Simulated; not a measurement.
# Moving the knobs of a GW run on SrZrS3 (Pnma)

Aim: change settings of a G0W0 run on SrZrS3 (Pnma) and see what moves.

Method: G0W0 on LDA, plane waves, PAW.

## Step 1: Set-up

Symmetry: Pnma, No. 62, orthorhombic system. The conventional cell has a = 8.504 Å, b = 3.820 Å, c = 13.917 Å, α = 90.00°, β = 90.00°, γ = 90.00°. Sr has 9 S at 3.03 to 3.75 Å nearest. Zr has 6 S at 2.45 to 2.62 Å nearest. Nearest to S lie 2 Zr at 2.56 Å and 3 Sr at 3.11 to 3.35 Å. S has 1 Zr at 2.45 Å and 4 Sr at 3.03 to 3.08 Å nearest. Nearest to S lie 3 Zr at 2.58 to 2.62 Å and 2 Sr at 3.05 to 3.75 Å. Farther neighbours and most contacts between anions are not listed.

Geometry: measured lattice cell, ions relaxed with LDA; the structure entry is the Materials Project's. The runs that relaxed it are not among those shown. The default PAW set here is soft_2. Its files were made with PBE.

## Step 2: The base run: 2×4×2 mesh, 627 empty bands, screening to 72 eV

Now the one-shot GW correction: screening in the RPA, then the self-energy of the levels asked for.

File input.yaml:

```yaml
crystal:
  lattice:
    - [8.504, 0.0, 0.0]
    - [0.0, 3.82, 0.0]
    - [0.0, 0.0, 13.917]
  atoms:
    - { symbol: Sr, position: [0.0639569383, 0.25, 0.1809669861] }
    - { symbol: Sr, position: [0.9360430617, 0.75, 0.8190330139] }
    - { symbol: Sr, position: [0.5639569383, 0.25, 0.3190330139] }
    - { symbol: Sr, position: [0.4360430617, 0.75, 0.6809669861] }
    - { symbol: Zr, position: [0.6733195468, 0.75, 0.0554089213] }
    - { symbol: Zr, position: [0.1733195468, 0.75, 0.4445910787] }
    - { symbol: Zr, position: [0.8266804532, 0.25, 0.5554089213] }
    - { symbol: Zr, position: [0.3266804532, 0.25, 0.9445910787] }
    - { symbol: S, position: [0.6626736242, 0.75, 0.4842720432] }
    - { symbol: S, position: [0.2073510717, 0.25, 0.7845789962] }
    - { symbol: S, position: [0.4866046753, 0.25, 0.1053468256] }
    - { symbol: S, position: [0.9866046753, 0.25, 0.3946531744] }
    - { symbol: S, position: [0.3373263758, 0.25, 0.5157279568] }
    - { symbol: S, position: [0.0133953247, 0.75, 0.6053468256] }
    - { symbol: S, position: [0.1626736242, 0.75, 0.0157279568] }
    - { symbol: S, position: [0.7073510717, 0.25, 0.7154210038] }
    - { symbol: S, position: [0.2926489283, 0.75, 0.2845789962] }
    - { symbol: S, position: [0.7926489283, 0.75, 0.2154210038] }
    - { symbol: S, position: [0.8373263758, 0.25, 0.9842720432] }
    - { symbol: S, position: [0.5133953247, 0.75, 0.8946531744] }
kpoints:
  mp_grid: { grid: [2, 4, 2] }
hamiltonian:
  xc: lda
scf:
  occupations: { method: fixed }
gw:
  n_empty_bands: 627
  ecut_chi: 72
  qp_bands: [v2, c2]
  qp_kpoints: band_edges
  screening: { model: contour_deformation }
```

Started as:

```
$ dft run input.yaml --threads 32 --pin off --max-ram 129024MiB --backend cuda --events-out ev --progress --plain --runs-dir out --devices 1 --max-vram 157GiB  # rebuilt from the run's record
```

Numbers of over 12 decimals in the logs are rounded to 6 here.

Log:

```text
GPUs: using 1 of 1 available (devices: 1).
Engine: dft, aarch64-unknown-linux-gnu
Pseudopotentials: kind: paw
Pseudopotential: Sr, paw, valence charge 10, recommended cutoff 420 eV (normal), Sr.paw
Pseudopotential: Zr, paw, valence charge 12, recommended cutoff 420 eV (normal), Zr.paw
Pseudopotential: S, paw, valence charge 6, recommended cutoff 420 eV (normal), S.paw
Functional definition: SPW92
  exchange = slater_x
  correlation = pw_c
device memory: the entry about to start is reckoned to put 13.6 GiB on a device that reports 182.5 GiB free (of which the cap on the GPU budget leaves the run 157.0 GiB)
GPU FFT provider: cuFFT
GPU libraries: cuBLAS 13.8.1, cuFFT 12.4.0, cuSOLVER 12.3.2
GPU matrix products: emulated (plane waves: as basis.precision tells), large ones in fixed point in workspaces of 1.00 GiB
Crystal: 20 atoms, lattice volume = 452.098 Å³
Basis set: ecut = 420 eV, 8843 PW (Γ)
Bands: 100, of which v1, the nominal top of the filled ones, is band 80 counted from 1 (79 counted from 0)
Symmetry: 8 space group operations
Space group: Pnma (ITA 62), of the structure as read, at distance tolerance 7.7e-5 Å
k-points: 12 of 16
Non-local potential: Sr, projectors of the file, l = 0: 3, l = 1: 2, l = 2: 2
Non-local potential: Zr, projectors of the file, l = 0: 3, l = 1: 2, l = 2: 2, l = 3: 2
Non-local potential: S, projectors of the file, l = 0: 2, l = 1: 2, l = 2: 2
PAW form: soft (Blöchl's): semilocal exchange-correlation on the pseudo side does not see the compensation charge
PAW frozen core: Sr, regenerated for the run's functional, and the local potential with it (the file was generated under x = pbe(κ = 0.804, μ = 0.219515), c = pbe(β = 0.066725))
PAW frozen core: Zr, regenerated for the run's functional, and the local potential with it (the file was generated under x = pbe(κ = 0.804, μ = 0.219515), c = pbe(β = 0.066725))
PAW frozen core: S, regenerated for the run's functional, and the local potential with it (the file was generated under x = pbe(κ = 0.804, μ = 0.219515), c = pbe(β = 0.066725))
PAW one-centre angular grid: Sr, 110 points (default); XC on 64 Gauss nodes
PAW one-centre angular grid: Zr, 590 points (default); XC on 64 Gauss nodes
PAW one-centre angular grid: S, 110 points (default); XC on 64 Gauss nodes
Initial density: superposition of atomic densities (neutral atoms: chi_scale 0, normalization atom), corrected by the library's trained network
Initial wavefunctions: pseudopotential atomic-orbital guess
GPU buffer pool allocated for 155520 grid points (all kernels)
GPU transforms: local potential and band sums: pruned to the plane-wave sphere, on 60×25×96
Functional: x = slater, c = lda
[...]
Free energy (F): -40559.086028 eV
Harris-Foulkes:  -40559.086028 eV  (|F-HF|=4.29e-9)
Internal energy: -40559.086028 eV  (E = F + TS)
E sigma→0 (E₀):  -40559.086028 eV
Fermi energy:    7.930449 eV
--- Per-component energies (eV) ---
  E_band       = -910.630069
  E_kinetic    = 3607.004719
  E_local      = -7336.296358  (includes V_loc(G=0)·N_el)
  E_nonlocal   = 1502.964643
  E_hartree    = 2179.964443
  E_xc         = -2492.632933
  E_vxc        = -2474.461128  (∫ρ·V_xc dr)
  E_paw        = -28607.786808  (= ΣΔE_a)
  E_vpaw       = -569.772075  (= ΣTr[D̂ρ^β])
  E_aug_tail   = 0.000101  (compensation charges beyond the density's cutoff)
  E_ewald      = -9416.800351
  E_core_change = 4.496516  (= ΣΔE_core)
  E_smearing   = -0.000000  (= −TS)
  E_closure    = 0.000000  (closes the sum)
  Σ components = -40559.086028   (vs F -40559.086028, Δ=0.00e0)
--- Band table (eV; the first three rows and the last of 12) ---
[... rows of the band table ...]
--- G₀W₀: contour deformation, 8 samples at zero and on the imaginary axis and 1 off it, 16 q-points, 627 empty bands' worth ---
  eigenvalues of the whole cell's RPA ε∞ on this k-mesh (on a slab, of 1 + 4πα/V) = 7.1707, 7.4644, 10.5743; static W/v taken at q = 0 is 0.110374
  bands read: the sum over 707 bands ends inside a degenerate multiplet in 10 slots, whose members it reads at an even weight; the widest, k=10: bands 705 to 708 (counted from 1) at 3/4 each
  gw.qp_kpoints: band_edges: 7 of 12 stored k-points solved, in 1 pass; an edge of the gap read off the rows below is read off those points alone
    valence top: of the k-points left out ik 2 came nearest to being solved in a further pass, in band 80 (counted from 1, as in the quasiparticle table): it holds the edge there only if its correction is more favourable than any solved in that band by at least 0.734 eV; those differ by 0.106 eV
    conduction bottom: of the k-points left out ik 2 came nearest to being solved in a further pass, in band 81 (counted from 1, as in the quasiparticle table): it holds the edge there only if its correction is more favourable than any solved in that band by at least 1.034 eV; those differ by 0.110 eV
    ik  band        ε_KS         Σx   Σc(E_QP)       V_xc       Z   E_QP_lin       E_QP  E_QP is
     0    79      7.7069   -17.7112     1.9870   -15.6203  0.7398     7.6028     7.6030  root
     0    80      7.9304   -18.0322     1.9235   -16.0246  0.7440     7.8462     7.8464  root
     0    81      8.3034    -8.6500    -4.0859   -13.5006  0.7640     9.0803     9.0680  root
     0    82      8.6335    -9.6807    -4.1172   -14.5686  0.7524     9.4172     9.4042  root
     1    79      7.8108   -17.8220     1.9287   -15.8032  0.7422     7.7206     7.7208  root
     1    80      7.8108   -17.8220     1.9287   -15.8032  0.7422     7.7206     7.7208  root
     1    81      8.4491    -9.0693    -4.1200   -13.9613  0.7594     9.2345     9.2211  root
     1    82      8.4491    -9.0693    -4.1200   -13.9613  0.7594     9.2345     9.2211  root
[...]
8    79      7.2068   -17.8792     2.1619   -15.5653  0.7405     7.0543     7.0548  root
     8    80      7.2068   -17.8792     2.1619   -15.5653  0.7405     7.0543     7.0548  root
     8    81      9.3826   -10.0139    -4.4976   -15.3861  0.7487    10.2773    10.2572  root
     8    82      9.3826   -10.0139    -4.4976   -15.3861  0.7487    10.2773    10.2572  root
[key lines of the parts left out:]
SCF converged after 8 iterations
```

Run time: 18 s. Hardware: 1 × NVIDIA GB200 with 32 threads of Arm Neoverse V2, shared host; peak memory 3.8 GiB.

This step gave:

| Item | Value |
| --- | --- |
| bands summed | 707 |
| RPA ε∞ on this mesh (eigenvalues) | 7.171, 7.464, 10.57 |
| plane waves in the screening matrix | 641 |
| q-points in the mesh | 16 |
| G0W0 gap on the mesh | 1.222 eV |
| k of the valence top | 0, 0, 0 |
| k of the conduction bottom | 0, 0, 0 |
| starting gap on the mesh | 0.3730 eV |
| Z at the valence top | 0.7440 |
| Z at the conduction bottom | 0.7640 |
| least direct G0W0 gap on the computed points | 1.222 eV |

The gap on the mesh goes from 0.37 eV to 1.22 eV, a correction of +0.85 eV. Between the two edge states, bare exchange in place of the xc potential would open the gap by 6.86 eV, and correlation takes back 6.01 eV.

## Step 3: Variant: static remainder

This step: G0W0 on LDA, plane waves, norm-conserving pseudopotentials.

Changes to input.yaml since step 2:

```diff
@@ -30,2 +30,3 @@
   xc: lda
+  pseudopotentials: { kind: nc }
 scf:
@@ -33,4 +34,4 @@
 gw:
-  n_empty_bands: 627
-  ecut_chi: 72
+  n_empty_bands: 477
+  ecut_chi: 100
   qp_bands: [v2, c2]
@@ -38 +39,2 @@
   screening: { model: contour_deformation }
+  static_remainder: true
```

Log:

```text
Warning: gw takes pair_densities: pseudo, which can misplace gaps by tens of per cent, since gw.static_remainder lacks the terms of the atoms
GPUs: using 1 of 1 available (devices: 1).
[...]
GPU FFT provider: cuFFT
GPU libraries: cuBLAS 13.8.1, cuFFT 12.4.0, cuSOLVER 12.3.2
[...]
Crystal: 20 atoms, lattice volume = 452.098 Å³
Basis set: ecut = 952.398519 eV, 30215 PW (Γ)
Bands: 100, of which v1, the nominal top of the filled ones, is band 80 counted from 1 (79 counted from 0)
[... 1 set-up line as in the run before ...]
[...]
k-points: 12 of 16
[...]
GPU buffer pool allocated for 518400 grid points (all kernels)
[...]
SCF iter   1: F=—  HF=-12897.855081 eV  |F-HF|=—  |Δ(HF+E_count)|=         —  Δρ=3.26e-2  dr2=6.68e0  ethr=3.10e-3  ⟨swp⟩=6.0  Hψ=4236  notcnv=0  defer=203
[...]
SCF iter   9: F=-12895.361871 eV  HF=-12895.361871 eV  |F-HF|=3.66e-8  |Δ(HF+E_count)|=   1.81e-8  Δρ=2.89e-6  dr2=6.27e-8  ethr=6.25e-11  ⟨swp⟩=19.4  Hψ=8097  notcnv=0
SCF 1 converged in 9 iterations: F = -12895.361871 eV  dr2 = 6.27e-8
[...]
NSCF: frozen V_eff on 12 k-points
[...]
G₀W₀ screening: q 1/12
[... further progress lines ...]
SCF converged after 9 iterations
Free energy (F): -12895.361871 eV
[...]
Internal energy: -12895.361871 eV  (E = F + TS)
E sigma→0 (E₀):  -12895.361871 eV
Fermi energy:    7.995504 eV
[...]
--- Band table (eV; the first three rows and the last of 12) ---
[... rows of the band table ...]
[...]
static-remainder magnitude (band-truncation diagnostic): 0.9741 eV
[...]
0    79      7.7718   -15.6509     1.7616   -13.1548  0.7360     7.0259     7.0373  root
     0    80      7.9955   -15.8690     1.6815   -13.4315  0.7401     7.2272     7.2396  root
     0    81      8.3685    -7.3911    -4.2280   -12.0368  0.7633     8.7895     8.7862  root
     0    82      8.6978    -8.1274    -4.2849   -12.7583  0.7513     9.0470     9.0439  root
     1    79      7.8759   -15.7214     1.6960   -13.2869  0.7384     7.1255     7.1375  root
     1    80      7.8759   -15.7214     1.6960   -13.2869  0.7384     7.1255     7.1375  root
     1    81      8.5139    -7.6892    -4.2724   -12.3551  0.7586     8.9108     8.9073  root
     1    82      8.5139    -7.6892    -4.2724   -12.3551  0.7586     8.9108     8.9073  root
[...]
8    79      7.2715   -15.8620     1.9496   -13.1561  0.7370     6.5005     6.5154  root
     8    80      7.2715   -15.8620     1.9496   -13.1561  0.7370     6.5005     6.5154  root
     8    81      9.4483    -8.3002    -4.6749   -13.3895  0.7475     9.8668     9.8627  root
     8    82      9.4483    -8.3002    -4.6749   -13.3895  0.7475     9.8668     9.8627  root
```

Wall time 18 s (1 × NVIDIA GB200 with 32 threads); peak memory 7.5 GiB; 76 s of CPU time.

Against the base:

| setting | base | variant |
| --- | --- | --- |
| files | default PAW | norm-conserving |
| empty bands | 627 | 477 |
| screening cutoff (eV) | 72 | 100 |
| static remainder | - | true |

| quantity | variant | base |
| --- | --- | --- |
| starting gap on the mesh | 0.373 | 0.373 |
| G0W0 gap on the mesh | 1.547 | 1.222 |
| least direct G0W0 gap on the computed points | 1.547 | 1.222 |
| Z at the valence top | 0.740 | 0.744 |
| Z at the conduction bottom | 0.763 | 0.764 |

## Step 4: What came out

```json
{
  "base": "1.22 eV, 18 s",
  "static remainder": "1.55 eV, 18 s"
}
```

Static remainder: the gap moves by +0.32 eV (the plane-wave cutoff goes from 420 to 952.399 eV); such settings are too crude to quote. The variant differs from the base in files, empty bands, screening cutoff and static remainder together, so the change can't be laid to one of them. This option needs pseudo pair densities, which the log warns can misplace gaps. All runs here use a coarse mesh and modest cutoffs; they test settings and are not final values. The 2×4×2 mesh is coarse for this cell (its supercell is 15 Å along the shortest edge). The RPA ε∞ on it, from the LDA start, is 7.17, 7.46 and 10.57; such meshes misread the long-range screening, most where the gap is narrow. The many-body steps are scalar-relativistic: spin-orbit coupling is not in them.

[Paths, hosts, dates, memory and timing lines, banners, echoed tables and standing remarks are left out of the program output.]

[Logs are printed without paths, hosts, clocks, repeated set-up lines and the standing remarks that a program may print on its own settings, such as how far it seeks lower states.]

[Runs of the session that timed out or met a known fault of the program may be left out.]

[Cells called generated may have been cut or substituted from an entry of the Crystallography Open Database or the Materials Project.]

[Hosts, paths, dates, database ids (printed as entryN), source tags and the programs' standing remarks are cut or masked in the printed files.]
